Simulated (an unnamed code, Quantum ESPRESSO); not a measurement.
# VH (Fm-3m): faulty phonon inputs

Wanted: the program's answer to mistakes in the inputs for VH (Fm-3m).

Calculated with Quantum ESPRESSO 7.5; DFT PBEsol, scalar-relativistic, plane waves, PseudoDojo norm-conserving pseudopotentials.

**1. The starting structure**

It takes space group Fm-3m (No. 225, cubic). The conventional cell has a = 3.901 Å, b = 3.901 Å, c = 3.901 Å, α = 90.00°, β = 90.00°, γ = 90.00°. Nearest to V lie 6 H at 1.95 Å. Nearest to H lie 6 V at 1.95 Å. Farther neighbours are not listed.

As a file:

```
CELL_PARAMETERS angstrom
-1.95041 0.00000 1.95041
0.00000 1.95041 1.95041
-1.95041 1.95041 0.00000
ATOMIC_POSITIONS crystal
V 0.00000 0.00000 0.00000
H 0.50000 0.50000 0.50000
```

**2. Self-consistent run for the response**

Perturbation theory inherits every error of the wavefunctions, so the threshold is set near the limit of the arithmetic. Occupations are smeared.

Input file scf.in:

```
&CONTROL
  calculation = 'scf'
  prefix      = 'x'
  outdir      = './tmp'
  pseudo_dir  = './pseudo'
  tprnfor     = .true.
  tstress     = .true.
/
&SYSTEM
  ibrav       = 2
  celldm(1)   = 7.37149833
  nat         = 2
  ntyp        = 2
  ecutwfc     = 84.0
  occupations = 'smearing'
  smearing    = 'mv'
  degauss     = 0.02
/
&ELECTRONS
  conv_thr         = 1.0d-12
  mixing_beta      = 0.7
  electron_maxstep = 100
/
ATOMIC_SPECIES
 V      50.9415  V.upf
 H       1.0080  H.upf
ATOMIC_POSITIONS crystal
 V      0.000000000   0.000000000   0.000000000
 H      0.500000000   0.500000000   0.500000000
K_POINTS automatic
 16 16 16 0 0 0
```

Command:

```
$ OMP_NUM_THREADS=1 mpirun -n 4 pw.x -nk 4 -in scf.in > scf.out
```

Log:

```text
[banners, grids, parts of the stress and lines that vanish by symmetry left out]
Program PWSCF v.7.5
     bravais-lattice index     =            2
     lattice parameter (alat)  =       7.3715  a.u.
[...]
kinetic-energy cutoff     =      84.0000  Ry
     charge density cutoff     =     336.0000  Ry
     scf convergence threshold =      1.0E-12
[...]
Exchange-correlation= PBESOL
                           (   1   4  10   8   0   0   0)
[...]
48 Sym. Ops., with inversion, found
[...]
number of k points=   145  Marzari-Vanderbilt smearing, width (Ry)=  0.0200
[...]
End of self-consistent calculation
[...]
the Fermi energy is    16.5222 ev
!    total energy              =    -148.62906196 Ry
[...]
convergence has been achieved in   9 iterations
[...]
atom    1 type  1   force =     0.00000000    0.00000000    0.00000000
     atom    2 type  2   force =     0.00000000    0.00000000    0.00000000
     Total force =     0.000000     Total SCF correction =     0.000000
[...]
total   stress  (Ry/bohr**3)                   (kbar)     P=        0.36
[...]
XML data file, charge density, pseudopotentials, collected wavefunctions

   JOB DONE.
```

It took 7.1 s on 4 MPI ranks of Arm Neoverse V1, shared host; 28 s of CPU time.

This step gave:

| Quantity | Value |
| --- | --- |
| volume per atom | 7.420 Å³ |
| pressure | 0.036 GPa |

The cell stands at 0.036 GPa, close enough for phonons.

**3. Zone-centre response**

At q = 0 one unit cell holds all displacements; symmetry groups them into irreducible representations that are solved one by one. With smeared occupations no response to a homogeneous field can be asked.

Input file ph.in:

```
phonons
&INPUTPH
  prefix       = 'x'
  outdir       = './tmp'
  fildyn       = 'g.dyn'
  tr2_ph       = 1.0d-18
  alpha_mix(1) = 0.4
  nmix_ph      = 8
/
0.000000000 0.000000000 0.000000000
```

Command:

```
$ OMP_NUM_THREADS=1 mpirun -n 4 ph.x -nk 4 -in ph.in > ph.out
```

Log:

```text
[banners, grids, parts of the stress and lines that vanish by symmetry left out]
[banner, memory and clock lines left out]
Program PHONON v.7.5

     ./tmp/x.save/

     IMPORTANT: XC functional enforced from input :
     Exchange-correlation= PBESOL
                           (   1   4  10   8   0   0   0)
     Any further DFT definition will be discarded
     Please, verify this is what you really want

     G-vector sticks info

     Reading collected, re-writing distributed wavefunctions in ./tmp/

     Number and degeneracy of irreps per q-point
       N         xq(1)         xq(2)         xq(3)   N irreps
       1   0.000000000   0.000000000   0.000000000       2
        3   3

     Calculation of q =    0.0000000   0.0000000   0.0000000

     phonons

     bravais-lattice index     =            2
     lattice parameter (alat)  =       7.3715  a.u.
     unit-cell volume          =     100.1399 (a.u.)^3
     number of atoms/cell      =            2
     number of atomic types    =            2
     kinetic-energy cut-off    =      84.0000  Ry
     charge density cut-off    =     336.0000  Ry
     convergence threshold     =      1.0E-18
     beta                      =       0.4000
     number of iterations used =            8
     Exchange-correlation= PBESOL
                           (   1   4  10   8   0   0   0)

     celldm(1)=    7.37150  celldm(2)=    0.00000  celldm(3)=    0.00000
     celldm(4)=    0.00000  celldm(5)=    0.00000  celldm(6)=    0.00000

     crystal axes: (cart. coord. in units of alat)
               a(1) = ( -0.5000  0.0000  0.5000 )
               a(2) = (  0.0000  0.5000  0.5000 )
               a(3) = ( -0.5000  0.5000  0.0000 )

     reciprocal axes: (cart. coord. in units 2 pi/alat)
               b(1) = ( -1.0000 -1.0000  1.0000 )
               b(2) = (  1.0000  1.0000  1.0000 )
               b(3) = ( -1.0000  1.0000 -1.0000 )

     Atoms inside the unit cell:

     Cartesian axes

     site n.  atom      mass           positions (alat units)
        1  V      50.9415   tau(    1) = (    0.00000    0.00000    0.00000  )
        2  H       1.0080   tau(    2) = (   -0.50000    0.50000    0.50000  )

     Computing dynamical matrix for
                    q = (   0.0000000   0.0000000   0.0000000 )

     49 Sym.Ops. (with q -> -q+G )

     G cutoff =  462.4780  (  10417 G-vectors)     FFT grid: ( 32, 32, 32)

     number of k points=   145  Marzari-Vanderbilt smearing, width (Ry)=  0.0200

     PseudoPot. # 1 for V  read from file:
     ./pseudo/V.upf
     Pseudo is Norm-conserving + core correction, Zval = 13.0
     Using radial grid of 1536 points,  6 beta functions with:
                l(1) =   0
                l(2) =   0
                l(3) =   1
                l(4) =   1
                l(5) =   2
                l(6) =   2

     PseudoPot. # 2 for H  read from file:
     ./pseudo/H.upf
     Pseudo is Norm-conserving, Zval =  1.0
     Using radial grid of 1180 points,  3 beta functions with:
                l(1) =   0
                l(2) =   0
                l(3) =   1

     Mode symmetry, O_h (m-3m)  point group:

     Atomic displacements:
     There are    2 irreducible representations

     Representation     1      3 modes -  To be done

     Representation     2      3 modes -  To be done

     Alpha used in Ewald sum =   2.8000

     Representation #   1 modes #   1   2   3

     Self-consistent Calculation
      thresh= 1.000E-02 alpha_mix =  0.400 |ddv_scf|^2 =  1.482E-08
      thresh= 1.217E-05 alpha_mix =  0.400 |ddv_scf|^2 =  3.308E-09
      thresh= 5.752E-06 alpha_mix =  0.400 |ddv_scf|^2 =  4.152E-11
      thresh= 6.444E-07 alpha_mix =  0.400 |ddv_scf|^2 =  1.035E-12
      thresh= 1.018E-07 alpha_mix =  0.400 |ddv_scf|^2 =  9.550E-14
      thresh= 3.090E-08 alpha_mix =  0.400 |ddv_scf|^2 =  1.311E-15
      thresh= 3.621E-09 alpha_mix =  0.400 |ddv_scf|^2 =  6.207E-18
      thresh= 2.491E-10 alpha_mix =  0.400 |ddv_scf|^2 =  6.303E-19

     End of self-consistent calculation

     Convergence has been achieved

     Representation #   2 modes #   4   5   6

     Self-consistent Calculation
      thresh= 1.000E-02 alpha_mix =  0.400 |ddv_scf|^2 =  8.758E-06
      thresh= 2.959E-04 alpha_mix =  0.400 |ddv_scf|^2 =  7.777E-07
      thresh= 8.819E-05 alpha_mix =  0.400 |ddv_scf|^2 =  1.055E-08
      thresh= 1.027E-05 alpha_mix =  0.400 |ddv_scf|^2 =  9.873E-11
      thresh= 9.936E-07 alpha_mix =  0.400 |ddv_scf|^2 =  1.456E-11
      thresh= 3.816E-07 alpha_mix =  0.400 |ddv_scf|^2 =  2.863E-13
      thresh= 5.351E-08 alpha_mix =  0.400 |ddv_scf|^2 =  3.757E-16
      thresh= 1.938E-09 alpha_mix =  0.400 |ddv_scf|^2 =  1.166E-16
      thresh= 1.080E-09 alpha_mix =  0.400 |ddv_scf|^2 =  1.348E-19

     End of self-consistent calculation

     Convergence has been achieved

     Number of q in the star =    1
     List of q in the star:
          1   0.000000000   0.000000000   0.000000000

     Diagonalizing the dynamical matrix

     q = (    0.000000000   0.000000000   0.000000000 )

 **************************************************************************
     freq (    1) =      -0.957933 [THz] =     -31.953218 [cm-1]
     freq (    2) =      -0.957933 [THz] =     -31.953218 [cm-1]
     freq (    3) =      -0.957933 [THz] =     -31.953218 [cm-1]
     freq (    4) =      31.257583 [THz] =    1042.640738 [cm-1]
     freq (    5) =      31.257583 [THz] =    1042.640738 [cm-1]
     freq (    6) =      31.257583 [THz] =    1042.640738 [cm-1]
 **************************************************************************

     Mode symmetry, O_h (m-3m)  point group:

     freq (   1-   3) =        -32.0  [cm-1]   --> T_1u G_15  G_4- I
     freq (   4-   6) =       1042.6  [cm-1]   --> T_1u G_15  G_4- I
```

It took 96 s on 4 MPI ranks.

Read from the output:

```
largest acoustic frequency at the zone centre before the sum rule : -31.95 cm⁻¹
highest optical zone-centre mode (no LO-TO term)                  : 1043 cm⁻¹
lowest optical zone-centre mode                                   : 1043 cm⁻¹
```

Optical modes; normalised displacements of the dynamical-matrix file. Modes at Γ, with each element's share of the kinetic energy:

```csv
mode,frequency (cm⁻¹),symmetry,V %,H %
1,1042.6,T1u,2,98
2,1042.6,T1u,2,98
3,1042.6,T1u,2,98
```

Displacements in mode 2 (1042.6 cm⁻¹), the largest set to 1:
```
V1   0.01  0.01 -0.02
H2  -0.69 -0.38  1.00
```

The acoustic modes at Γ come out as far as 31.9 cm⁻¹ from zero, where they should vanish, a sizeable error of basis and grid or of the response kernel of this functional.

**4. Self-consistent run for the response: a misspelt card**

A fault is put into the input on purpose.

Edit scf.in of step 2 so:

```diff
@@ -19,5 +19,5 @@
 &ELECTRONS
-  conv_thr         = 1.0d-12
+  conv_thr         = 1.0d-10
   mixing_beta      = 0.7
-  electron_maxstep = 100
+  electron_maxstep = 60
 /
@@ -26,3 +26,3 @@
  H       1.0080  H.upf
-ATOMIC_POSITIONS crystal
+ATOMIC_POSITION crystal
  V      0.000000000   0.000000000   0.000000000
```

Command:

```
$ OMP_NUM_THREADS=1 mpirun -n 4 pw.x -nk 4 -in scf.in > scf.out
```

Log:

```text
[banner, memory and clock lines left out]
Program PWSCF v.7.5

Warning: card ATOMIC_POSITION CRYSTAL ignored
Warning: card  V      0.000000000   0.000000000   0.000000000 ignored
Warning: card  H      0.500000000   0.500000000   0.500000000 ignored

 %%%%%%%%%%%%%%%%%%%%%%%%%%%%%%%%%%%%%%%%%%%%%%%%%%%%%%%%%%%%%%%%%%%%%%%%%%%%%%
     Error in routine pos_iosys (1):
     atomic position info missing
 %%%%%%%%%%%%%%%%%%%%%%%%%%%%%%%%%%%%%%%%%%%%%%%%%%%%%%%%%%%%%%%%%%%%%%%%%%%%%%

     stopping ...
[abort message of the MPI launcher left out]
[abort message of the MPI launcher left out]

```

Run time: 0.53 s. Hardware: 4 MPI ranks.

The program refused the input: “Error in routine pos_iosys (1): atomic position info missing”.

The fault: a misspelt card.

Card names are matched letter by letter.

**5. What came out**

```
A misspelt card (pw.x) : refused: Error in routine pos_iosys (1): atomic position info missing
```

An error message ends the chain for a misspelt card.

[Host names and launcher messages were left out of these logs when they were recorded.]

[Logs are printed without paths, hosts, clocks, repeated set-up lines and the standing remarks that a program may print on its own settings, such as how far it seeks lower states.]

[Hosts, paths, dates, database ids (printed as entryN), source tags and the programs' standing remarks are cut or masked in the printed files.]
